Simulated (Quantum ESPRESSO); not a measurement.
**Collinear magnetic orders of KMnAs with Quantum ESPRESSO**

Aim: find out which collinear order of KMnAs costs least.

Program: Quantum ESPRESSO 7.5. Level of theory: PBEsol; plane waves with GBRV 1.5 PBEsol potentials, no spin-orbit coupling. Results are calculated unless marked as measured.

### Step 1. The structure

Symmetry: P4/nmm, No. 129, tetragonal system. Conventional cell: a = 4.372 Å, b = 4.372 Å, c = 7.975 Å, α = 90.00°, β = 90.00°, γ = 90.00°. Nearest to K lie 6 As at 3.40 to 4.13 Å and 4 Mn at 3.53 Å and 4 K at 3.94 Å. Nearest to Mn lie 4 As at 2.58 Å and 4 Mn at 3.09 Å and 4 K at 3.53 Å. Nearest to As lie 4 Mn at 2.58 Å and 6 K at 3.40 to 4.13 Å and 4 As at 4.12 Å. Farther neighbours are not listed.

The cell comes from Materials Project 2023-11-01, a database of computed structures, and need not be the stable phase.

### Step 2. Run 1, typed as ferro ++

The signs are those of the starting moments on the seeded atoms, the atoms that are given a moment.

pw.in

```
&CONTROL
  calculation = 'scf'
  prefix = 'pwscf'
  outdir = './tmp'
  pseudo_dir = './pseudo'
  disk_io = 'nowf'
/
&SYSTEM
  ibrav = 0
  celldm(1) = 8
  nat = 6
  ntyp = 3
  ecutwfc = 40
  ecutrho = 280
  nbnd = 43
  occupations = 'smearing'
  smearing = 'fd'
  degauss = 0.00367493
  nspin = 2
  starting_magnetization(1) = 0
  starting_magnetization(2) = 0.2333
  starting_magnetization(3) = 0
/
&ELECTRONS
  conv_thr = 1.2d-08
  electron_maxstep = 150
  mixing_beta = 0.3
/
ATOMIC_SPECIES
K      39.0983 k_pbesol_v1.4.uspp.F.UPF
Mn     54.9380 mn_pbesol_v1.5.uspp.F.UPF
As     74.9216 as_pbesol_v1.uspp.F.UPF
CELL_PARAMETERS alat
   1.0327039104112    0.0000000000000    0.0000000000000
   0.0000000000000    1.0327039104112    0.0000000000000
   0.0000000000000    0.0000000000000    1.8837335668688
ATOMIC_POSITIONS crystal
K       0.5000000000    0.0000000000    0.6528580000
K       0.0000000000    0.5000000000    0.3471420000
Mn      0.5000000000    0.5000000000    0.0000000000
Mn      0.0000000000    0.0000000000    0.0000000000
As      0.5000000000    0.0000000000    0.1707350000
As      0.0000000000    0.5000000000    0.8292650000
K_POINTS automatic
8 8 6 0 0 0
```

The run is started by

```
OMP_NUM_THREADS=1 mpirun -n 4 pw.x -nk 4 -in pw.in > pw.out
```

Log:

```text
Program PWSCF v.7.5 starts

     Message from routine setup:
     using ibrav=0 with symmetry is DISCOURAGED, use correct ibrav instead

     K-points division:     npool     =       4
     Subspace diagonalization in iterative solution of the eigenvalue problem:

     G-vector sticks info
     --------------------
     sticks:   dense  smooth     PW     G-vecs:    dense   smooth      PW
     Sum        1517     869    261                81277    35145    5693

     Using Slab Decomposition

     bravais-lattice index     =            0
     lattice parameter (alat)  =       8.0000  a.u.
     unit-cell volume          =    1028.5871 (a.u.)^3
     number of atoms/cell      =            6
     number of atomic types    =            3
     number of electrons       =        58.00
     number of Kohn-Sham states=           43
     kinetic-energy cutoff     =      40.0000  Ry
     charge density cutoff     =     280.0000  Ry
     scf convergence threshold =      1.2E-08
     mixing beta               =       0.3000
     number of iterations used =            8  plain     mixing
     Exchange-correlation= SLA  PW   PSX  PSC
                           (   1   4  10   8   0   0   0)

     celldm(1)=   8.000000  celldm(2)=   0.000000  celldm(3)=   0.000000
     celldm(4)=   0.000000  celldm(5)=   0.000000  celldm(6)=   0.000000

     crystal axes: (cart. coord. in units of alat)
               a(1) = (   1.032704   0.000000   0.000000 )
               a(2) = (   0.000000   1.032704   0.000000 )
               a(3) = (   0.000000   0.000000   1.883734 )

     reciprocal axes: (cart. coord. in units 2 pi/alat)
               b(1) = (  0.968332  0.000000  0.000000 )
               b(2) = (  0.000000  0.968332  0.000000 )
               b(3) = (  0.000000  0.000000  0.530861 )

     PseudoPot. # 1 for K  read from file:
     k_pbesol_v1.4.uspp.F.UPF
     Pseudo is Ultrasoft + core correction, Zval =  9.0
     Generated by new atomic code, or converted to UPF format
     Using radial grid of  841 points,  6 beta functions with:
                l(1) =   0
                l(2) =   0
                l(3) =   1
                l(4) =   1
                l(5) =   2
                l(6) =   2
     Q(r) pseudized with  6 coefficients,  rinner =    1.500   1.500   1.500
                                                       1.500   1.500

     PseudoPot. # 2 for Mn read from file:
     mn_pbesol_v1.5.uspp.F.UPF
     Pseudo is Ultrasoft + core correction, Zval = 15.0
     Generated by new atomic code, or converted to UPF format
     Using radial grid of  859 points,  6 beta functions with:
                l(1) =   0
                l(2) =   0
                l(3) =   1
                l(4) =   1
                l(5) =   2
                l(6) =   2
     Q(r) pseudized with  8 coefficients,  rinner =    0.950   0.950   0.950
                                                       0.950   0.950

     PseudoPot. # 3 for As read from file:
     as_pbesol_v1.uspp.F.UPF
     Pseudo is Ultrasoft + core correction, Zval =  5.0
     Generated by new atomic code, or converted to UPF format
     Using radial grid of  875 points,  6 beta functions with:
                l(1) =   0
                l(2) =   0
                l(3) =   1
                l(4) =   1
                l(5) =   2
                l(6) =   2
     Q(r) pseudized with  8 coefficients,  rinner =    1.300   1.300   1.300
                                                       1.300   1.300

     atomic species   valence    mass     pseudopotential
     K                 9.00    39.09830     K ( 1.00)
     Mn               15.00    54.93800     Mn( 1.00)
     As                5.00    74.92160     As( 1.00)

     Starting magnetic structure
     atomic species   magnetization
     K               0.000
     Mn              0.233
     As              0.000

     16 Sym. Ops., with inversion, found ( 8 have fractional translation)

   Cartesian axes

     site n.     atom                  positions (alat units)
         1        K      tau(   1) = (   0.5163520   0.0000000   1.2298105  )
         2        K      tau(   2) = (   0.0000000   0.5163520   0.6539230  )
         3        Mn     tau(   3) = (   0.5163520   0.5163520   0.0000000  )
         4        Mn     tau(   4) = (   0.0000000   0.0000000   0.0000000  )
         5        As     tau(   5) = (   0.5163520   0.0000000   0.3216193  )
         6        As     tau(   6) = (   0.0000000   0.5163520   1.5621143  )

     number of k points=    60  Fermi-Dirac smearing, width (Ry)=  0.0037
                       cart. coord. in units 2pi/alat
        k(    1) = (   0.0000000   0.0000000   0.0000000), wk =   0.0026042
        k(    2) = (   0.0000000   0.0000000   0.0884768), wk =   0.0052083
        k(    3) = (   0.0000000   0.0000000   0.1769535), wk =   0.0052083
        k(    4) = (   0.0000000   0.0000000  -0.2654303), wk =   0.0026042
        k(    5) = (   0.0000000   0.1210415   0.0000000), wk =   0.0104167
        [... 55 further k-points ...]

     Dense  grid:    81277 G-vectors     FFT dimensions: (  48,  48,  81)

     Smooth grid:    35145 G-vectors     FFT dimensions: (  36,  36,  64)

     Check: negative core charge=   -0.000018
     Generating pointlists ...
     new r_m :   0.3309 (alat units)  2.6475 (a.u.) for type    1
     new r_m :   0.2509 (alat units)  2.0075 (a.u.) for type    2
     new r_m :   0.2509 (alat units)  2.0075 (a.u.) for type    3

     Initial potential from superposition of free atoms

     starting charge      55.9920, renormalised to      58.0000
     Starting wfcs are   50 randomized atomic wfcs

     Self-consistent Calculation

     iteration #  1     ecut=    40.00 Ry     beta= 0.30
     Davidson diagonalization with overlap
     ethr =  1.00E-02,  avg # of iterations =  6.3

     total energy              =    -612.01767711 Ry
     estimated scf accuracy    <      11.01326315 Ry

     total magnetization       =     4.90 Bohr mag/cell
     absolute magnetization    =     5.06 Bohr mag/cell

     iteration #  2     ecut=    40.00 Ry     beta= 0.30
     Davidson diagonalization with overlap
     ethr =  1.00E-02,  avg # of iterations =  3.5

     total energy              =    -613.37124185 Ry
     estimated scf accuracy    <      34.81614061 Ry

     total magnetization       =     0.74 Bohr mag/cell
     absolute magnetization    =     0.76 Bohr mag/cell

     iteration #  3     ecut=    40.00 Ry     beta= 0.30
     Davidson diagonalization with overlap
     ethr =  1.00E-02,  avg # of iterations =  2.0

     total energy              =    -616.01064098 Ry
     estimated scf accuracy    <       0.43080109 Ry

     total magnetization       =     6.42 Bohr mag/cell
     absolute magnetization    =     6.68 Bohr mag/cell

     [... further iterations left out ...]

     iteration # 12     ecut=    40.00 Ry     beta= 0.30
     Davidson diagonalization with overlap
     ethr =  7.66E-09,  avg # of iterations =  8.0

     negative rho (up, down):  0.000E+00 3.362E-04

     total energy              =    -616.04026018 Ry
     estimated scf accuracy    <       0.00000387 Ry

     total magnetization       =     8.19 Bohr mag/cell
     absolute magnetization    =     8.50 Bohr mag/cell

     iteration # 13     ecut=    40.00 Ry     beta= 0.30
     Davidson diagonalization with overlap
     ethr =  6.67E-09,  avg # of iterations =  2.6

     negative rho (up, down):  0.000E+00 3.362E-04

     total energy              =    -616.04026144 Ry
     estimated scf accuracy    <       0.00000066 Ry

     total magnetization       =     8.18 Bohr mag/cell
     absolute magnetization    =     8.50 Bohr mag/cell

     iteration # 14     ecut=    40.00 Ry     beta= 0.30
     Davidson diagonalization with overlap
     ethr =  1.14E-09,  avg # of iterations =  5.3

     negative rho (up, down):  0.000E+00 3.360E-04

     total energy              =    -616.04026167 Ry
     estimated scf accuracy    <       0.00000006 Ry

     total magnetization       =     8.18 Bohr mag/cell
     absolute magnetization    =     8.50 Bohr mag/cell

     iteration # 15     ecut=    40.00 Ry     beta= 0.30
     Davidson diagonalization with overlap
     ethr =  9.98E-11,  avg # of iterations =  7.1

     negative rho (up, down):  0.000E+00 3.363E-04

     Magnetic moment per site  (integrated on atomic sphere of radius R)
     atom   1 (R=0.331)  charge=  8.0683  magn=  0.0410
     atom   2 (R=0.331)  charge=  8.0683  magn=  0.0410
     atom   3 (R=0.251)  charge= 13.2722  magn=  3.6519
     atom   4 (R=0.251)  charge= 13.2722  magn=  3.6519
     atom   5 (R=0.251)  charge=  3.0030  magn= -0.0495
     atom   6 (R=0.251)  charge=  3.0030  magn= -0.0495

     End of self-consistent calculation

     Number of k-points >= 100: set verbosity='high' to print the bands.

     the Fermi energy is     7.1326 ev

!    total energy              =    -616.04026175 Ry
     estimated scf accuracy    <       0.00000001 Ry
     smearing contrib. (-TS)   =      -0.00229836 Ry
     internal energy E=F+TS    =    -616.03796338 Ry

     The total energy is F=E-TS. E is the sum of the following terms:
     one-electron contribution =    -469.33309459 Ry
     hartree contribution      =     249.59896387 Ry
     xc contribution           =    -133.25157498 Ry
     ewald contribution        =    -263.05225768 Ry

     total magnetization       =     8.18 Bohr mag/cell
     absolute magnetization    =     8.50 Bohr mag/cell

     convergence has been achieved in  15 iterations

=------------------------------------------------------------------------------=
   JOB DONE.
=------------------------------------------------------------------------------=
```

It took 2.9 min on 4 MPI ranks of Intel Xeon at 2.70GHz, shared host; peak memory 1 GiB.

Spin moment in the atom's sphere by atom:

```csv
atom,spin moment in the atom's sphere (μB)
K1,0.04
K2,0.04
Mn3,3.65
Mn4,3.65
As5,-0.05
As6,-0.05
```

This step gave:

- smearing term TS: 0.03127 eV
- magnetization: 8.185 μB
- absolute magnetization: 8.5 μB
- final state: ferromagnetic

### Step 3. Run 2, typed as antiferro q=(0,1/2,0) +−+−

The cell is doubled to 12 atoms to hold this order. The wavevector q is in fractions of the reciprocal vectors of the crystal's primitive cell, as the cells of these inputs are built from it; moments change sign between cells as cos(2π q·R).

pw.in

```
&CONTROL
  calculation = 'scf'
  prefix = 'pwscf'
  outdir = './tmp'
  pseudo_dir = './pseudo'
  disk_io = 'nowf'
/
&SYSTEM
  ibrav = 0
  celldm(1) = 8
  nat = 12
  ntyp = 4
  ecutwfc = 40
  ecutrho = 280
  nbnd = 74
  occupations = 'smearing'
  smearing = 'fd'
  degauss = 0.00367493
  nspin = 2
  starting_magnetization(1) = 0
  starting_magnetization(2) = 0.2333
  starting_magnetization(3) = -0.2333
  starting_magnetization(4) = 0
/
&ELECTRONS
  conv_thr = 2.4d-08
  electron_maxstep = 150
  mixing_beta = 0.3
/
ATOMIC_SPECIES
K      39.0983 k_pbesol_v1.4.uspp.F.UPF
Mn1    54.9380 mn_pbesol_v1.5.uspp.F.UPF
Mn2    54.9380 mn_pbesol_v1.5.uspp.F.UPF
As     74.9216 as_pbesol_v1.uspp.F.UPF
CELL_PARAMETERS alat
   1.0327039104112    0.0000000000000    0.0000000000000
   0.0000000000000    2.0654078208223    0.0000000000000
   0.0000000000000    0.0000000000000    1.8837335668688
ATOMIC_POSITIONS crystal
K       0.5000000000    0.0000000000    0.6528580000
K       0.5000000000    0.5000000000    0.6528580000
K       0.0000000000    0.2500000000    0.3471420000
K       0.0000000000    0.7500000000    0.3471420000
Mn1     0.5000000000    0.2500000000    0.0000000000
Mn2     0.5000000000    0.7500000000    0.0000000000
Mn1     0.0000000000    0.0000000000    0.0000000000
Mn2     0.0000000000    0.5000000000    0.0000000000
As      0.5000000000    0.0000000000    0.1707350000
As      0.5000000000    0.5000000000    0.1707350000
As      0.0000000000    0.2500000000    0.8292650000
As      0.0000000000    0.7500000000    0.8292650000
K_POINTS automatic
8 4 6 0 0 0
```

Log:

```text
[banner, memory and clock lines left out]
Program PWSCF v.7.5 starts

     Message from routine setup:
     using ibrav=0 with symmetry is DISCOURAGED, use correct ibrav instead

     bravais-lattice index     =            0
     lattice parameter (alat)  =       8.0000  a.u.
     unit-cell volume          =    2057.1742 (a.u.)^3
     number of atoms/cell      =           12
     number of atomic types    =            4
     number of electrons       =       116.00
     number of Kohn-Sham states=           74
     kinetic-energy cutoff     =      40.0000  Ry
     charge density cutoff     =     280.0000  Ry
     scf convergence threshold =      2.4E-08
     mixing beta               =       0.3000
     number of iterations used =            8  plain     mixing
     Exchange-correlation= SLA  PW   PSX  PSC
                           (   1   4  10   8   0   0   0)

     celldm(1)=   8.000000  celldm(2)=   0.000000  celldm(3)=   0.000000
     celldm(4)=   0.000000  celldm(5)=   0.000000  celldm(6)=   0.000000

     crystal axes: (cart. coord. in units of alat)
               a(1) = (   1.032704   0.000000   0.000000 )
               a(2) = (   0.000000   2.065408   0.000000 )
               a(3) = (   0.000000   0.000000   1.883734 )

     reciprocal axes: (cart. coord. in units 2 pi/alat)
               b(1) = (  0.968332  0.000000  0.000000 )
               b(2) = (  0.000000  0.484166  0.000000 )
               b(3) = (  0.000000  0.000000  0.530861 )

     PseudoPot. # 1 for K  read from file:
     k_pbesol_v1.4.uspp.F.UPF
     Pseudo is Ultrasoft + core correction, Zval =  9.0

     PseudoPot. # 2 for Mn read from file:
     mn_pbesol_v1.5.uspp.F.UPF
     Pseudo is Ultrasoft + core correction, Zval = 15.0

     PseudoPot. # 3 for Mn read from file:
     mn_pbesol_v1.5.uspp.F.UPF
     Pseudo is Ultrasoft + core correction, Zval = 15.0

     PseudoPot. # 4 for As read from file:
     as_pbesol_v1.uspp.F.UPF
     Pseudo is Ultrasoft + core correction, Zval =  5.0

     atomic species   valence    mass     pseudopotential
     K                 9.00    39.09830     K ( 1.00)
     Mn1              15.00    54.93800     Mn( 1.00)
     Mn2              15.00    54.93800     Mn( 1.00)
     As                5.00    74.92160     As( 1.00)

     Starting magnetic structure
     atomic species   magnetization
     K               0.000
     Mn1             0.233
     Mn2            -0.233
     As              0.000

      4 Sym. Ops., with inversion, found ( 2 have fractional translation)

   Cartesian axes

     site n.     atom                  positions (alat units)
         1        K      tau(   1) = (   0.5163520   0.0000000   1.2298105  )
         2        K      tau(   2) = (   0.5163520   1.0327039   1.2298105  )
         3        K      tau(   3) = (   0.0000000   0.5163520   0.6539230  )
         4        K      tau(   4) = (   0.0000000   1.5490559   0.6539230  )
         5        Mn1    tau(   5) = (   0.5163520   0.5163520   0.0000000  )
         6        Mn2    tau(   6) = (   0.5163520   1.5490559   0.0000000  )
         7        Mn1    tau(   7) = (   0.0000000   0.0000000   0.0000000  )
         8        Mn2    tau(   8) = (   0.0000000   1.0327039   0.0000000  )
         9        As     tau(   9) = (   0.5163520   0.0000000   0.3216193  )
        10        As     tau(  10) = (   0.5163520   1.0327039   0.3216193  )
        11        As     tau(  11) = (   0.0000000   0.5163520   1.5621143  )
        12        As     tau(  12) = (   0.0000000   1.5490559   1.5621143  )

     number of k points=    70  Fermi-Dirac smearing, width (Ry)=  0.0037
                       cart. coord. in units 2pi/alat
        k(    1) = (   0.0000000   0.0000000   0.0000000), wk =   0.0052083
        k(    2) = (   0.0000000   0.0000000   0.0884768), wk =   0.0104167
        k(    3) = (   0.0000000   0.0000000   0.1769535), wk =   0.0104167
        k(    4) = (   0.0000000   0.0000000  -0.2654303), wk =   0.0052083
        k(    5) = (   0.0000000   0.1210415   0.0000000), wk =   0.0104167
        [... 65 further k-points ...]

     Dense  grid:   162669 G-vectors     FFT dimensions: (  48,  96,  81)

     Smooth grid:    70267 G-vectors     FFT dimensions: (  36,  72,  64)

     Check: negative core charge=   -0.000018
     Generating pointlists ...
     new r_m :   0.3309 (alat units)  2.6475 (a.u.) for type    1
     new r_m :   0.2509 (alat units)  2.0075 (a.u.) for type    2
     new r_m :   0.2509 (alat units)  2.0075 (a.u.) for type    3
     new r_m :   0.2509 (alat units)  2.0075 (a.u.) for type    4

     Initial potential from superposition of free atoms

     starting charge     111.9841, renormalised to     116.0000
     Starting wfcs are  100 randomized atomic wfcs

     Self-consistent Calculation

     iteration #  1     ecut=    40.00 Ry     beta= 0.30
     Davidson diagonalization with overlap
     ethr =  1.00E-02,  avg # of iterations =  4.8

     total energy              =   -1225.74340553 Ry
     estimated scf accuracy    <      18.10884378 Ry

     total magnetization       =    -0.04 Bohr mag/cell
     absolute magnetization    =    10.85 Bohr mag/cell

     iteration #  2     ecut=    40.00 Ry     beta= 0.30
     Davidson diagonalization with overlap
     ethr =  1.00E-02,  avg # of iterations =  5.0

     total energy              =   -1226.74493686 Ry
     estimated scf accuracy    <      59.79193584 Ry

     total magnetization       =    -0.00 Bohr mag/cell
     absolute magnetization    =     2.02 Bohr mag/cell

     [... further iterations left out ...]

     iteration # 18     ecut=    40.00 Ry     beta= 0.30
     Davidson diagonalization with overlap
     ethr =  7.32E-11,  avg # of iterations =  1.6

     negative rho (up, down):  4.601E-04 4.601E-04

     total energy              =   -1232.14500215 Ry
     estimated scf accuracy    <       0.00000003 Ry

     total magnetization       =     0.00 Bohr mag/cell
     absolute magnetization    =    17.02 Bohr mag/cell

     iteration # 19     ecut=    40.00 Ry     beta= 0.30
     Davidson diagonalization with overlap
     ethr =  2.89E-11,  avg # of iterations =  4.5

     negative rho (up, down):  4.602E-04 4.602E-04

     Magnetic moment per site  (integrated on atomic sphere of radius R)
     atom   1 (R=0.331)  charge=  8.0635  magn= -0.0000
     atom   2 (R=0.331)  charge=  8.0635  magn=  0.0000
     atom   3 (R=0.331)  charge=  8.0635  magn= -0.0000
     atom   4 (R=0.331)  charge=  8.0635  magn=  0.0000
     atom   5 (R=0.251)  charge= 13.2643  magn=  3.7443
     atom   6 (R=0.251)  charge= 13.2643  magn= -3.7443
     atom   7 (R=0.251)  charge= 13.2643  magn=  3.7443
     atom   8 (R=0.251)  charge= 13.2643  magn= -3.7443
     atom   9 (R=0.251)  charge=  3.0193  magn=  0.0039
     atom  10 (R=0.251)  charge=  3.0193  magn= -0.0039
     atom  11 (R=0.251)  charge=  3.0193  magn=  0.0039
     atom  12 (R=0.251)  charge=  3.0193  magn= -0.0039

     End of self-consistent calculation

     Number of k-points >= 100: set verbosity='high' to print the bands.

     the Fermi energy is     7.2396 ev

!    total energy              =   -1232.14500217 Ry
     estimated scf accuracy    <          9.4E-09 Ry
     smearing contrib. (-TS)   =      -0.00184305 Ry
     internal energy E=F+TS    =   -1232.14315912 Ry

     The total energy is F=E-TS. E is the sum of the following terms:
     one-electron contribution =    -938.40812273 Ry
     hartree contribution      =     498.96203121 Ry
     xc contribution           =    -266.59255225 Ry
     ewald contribution        =    -526.10451535 Ry

     total magnetization       =    -0.00 Bohr mag/cell
     absolute magnetization    =    17.02 Bohr mag/cell

     convergence has been achieved in  19 iterations
```

It took 18 min on 4 MPI ranks; peak memory 2.6 GiB.

Spin moment in the atom's sphere by atom:

```csv
atom,spin moment in the atom's sphere (μB)
K1,0.00
K2,0.00
K3,0.00
K4,0.00
Mn5,3.74
Mn6,-3.74
Mn7,3.74
Mn8,-3.74
As9,0.00
As10,0.00
As11,0.00
As12,0.00
```

Read from the output:

- smearing term TS: 0.02508 eV
- magnetization: 0 μB
- absolute magnetization: 17.02 μB
- final state: antiferromagnetic

[end of part 1 of 2]

[Logs and program files are shortened in this print: banners, set-up blocks, solver, clock and traceback lines can be left out without a mark of their own.]

[Logs are printed without paths, hosts, clocks, repeated set-up lines and the standing remarks that a program may print on its own settings, such as how far it seeks lower states.]

[Hosts, paths, dates, database ids (printed as entryN), source tags and the programs' standing remarks are cut or masked in the printed files.]

[Where a cell is said to come from a database of computed structures, the database is the Materials Project.]
